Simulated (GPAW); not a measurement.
LiB (P6_3/mmc), Li K edge of atom 3, with 3 B at 2.32 Å (trigonal planar, site symmetry -6m2). Method: GPAW, LDA, excited-electron core hole (neutral cell), 24-atom cell with 6.9 Å between holes, 6×6×6 k points, dipole transitions, Gaussian full width 0.9 eV up to 4 eV, rising linearly to 3.5 eV at 25 eV.

```xyz
4
Lattice="4.0097 0.0000 0.0000 -2.0049 3.4725 0.0000 0.0000 0.0000 3.0954" Properties=species:S:1:pos:R:3 pbc="T T T"
B     0.0000    0.0000    2.3215
B     0.0000    0.0000    0.7738
Li    2.0049    1.1575    2.3215
Li    0.0000    2.3150    0.7738
```

Energy from the lowest empty level; a common scale on which the isotropic spectrum has a mean of 1 over the first 20 eV.

```tsv
E (eV)	curve 1	curve 2
-2.0	0.00	0.00
-1.5	0.00	0.00
-1.0	0.00	0.00
-0.5	0.06	0.02
0.0	0.32	0.13
0.5	0.67	0.25
1.0	0.90	0.31
1.5	1.03	0.38
2.0	1.47	0.67
2.5	1.74	1.37
3.0	1.58	2.08
3.5	1.67	2.21
4.0	2.12	1.93
4.5	1.64	1.67
5.0	1.19	1.26
5.5	1.09	1.10
6.0	0.92	1.05
6.5	0.69	1.01
7.0	0.62	1.09
7.5	0.91	1.22
8.0	1.56	1.25
8.5	2.22	1.13
9.0	2.42	0.97
9.5	2.13	1.02
10.0	1.74	1.34
10.5	1.46	1.76
11.0	1.18	1.96
11.5	0.87	1.84
12.0	0.61	1.55
12.5	0.45	1.28
13.0	0.37	1.08
13.5	0.33	0.92
14.0	0.30	0.79
14.5	0.27	0.70
15.0	0.23	0.61
15.5	0.20	0.53
16.0	0.20	0.44
16.5	0.24	0.38
17.0	0.33	0.36
17.5	0.46	0.38
18.0	0.60	0.42
18.5	0.71	0.47
19.0	0.78	0.51
19.5	0.80	0.54
20.0	0.79	0.56
20.5	0.77	0.55
21.0	0.76	0.53
21.5	0.75	0.50
22.0	0.74	0.48
22.5	0.74	0.45
23.0	0.74	0.44
23.5	0.75	0.44
24.0	0.75	0.46
24.5	0.75	0.48
25.0	0.73	0.51
25.5	0.71	0.53
26.0	0.67	0.55
26.5	0.64	0.55
27.0	0.61	0.56
27.5	0.59	0.55
28.0	0.57	0.55
28.5	0.55	0.54
29.0	0.54	0.53
29.5	0.52	0.51
30.0	0.50	0.50
30.5	0.48	0.49
```

The curves are for the electric vector along different Cartesian axes of the cell as given, averaged over the symmetry-equivalent atoms. Which is which?

Curve 1: along z (c), main maxima 2.5 eV (1.74), 4.0 eV (2.12) and 8.9 eV (2.43). Curve 2: along x (⊥ c) (the other in-plane axis gives the same curve within 3 %), main maxima 3.3 eV (2.25), 7.9 eV (1.26) and 11.0 eV (1.96). A K edge sees empty p states on the absorber. Each direction probes the empty orbitals that point along it. The structure is a computed Materials Project entry and may be a hypothetical form.

Run times and hardware (GPAW, LDA, LiB, cutoff 500 eV), all on 4 MPI ranks of Arm Neoverse V2, shared host:

| run | atoms | k-mesh | spectrum's k-mesh | empty bands | core hole | wall time |
| --- | --- | --- | --- | --- | --- | --- |
| SCF | 4 | 7×7×8 | – | – | – | 8.5 s |
| core-level spectrum | 24 | 5×5×5 | 6×6×6 | 156 | XCH | 17 min |

[Banner, clock and machine lines of the logs are left out without a mark of their own.]

[Logs are printed without paths, hosts, clocks, repeated set-up lines and the standing remarks that a program may print on its own settings, such as how far it seeks lower states.]

[Hosts, paths, dates, database ids (printed as entryN), source tags and the programs' standing remarks are cut or masked in the printed files.]

[Lists of maxima count a maximum above −3 eV only where it reaches 4 % of the highest in the window and stands out from its surroundings by 2 % of it (1.5 % where it reaches 55 %); shoulders and weaker maxima are passed over, and of the rest the first, up to two pre-edge ones and the few strongest are named.]
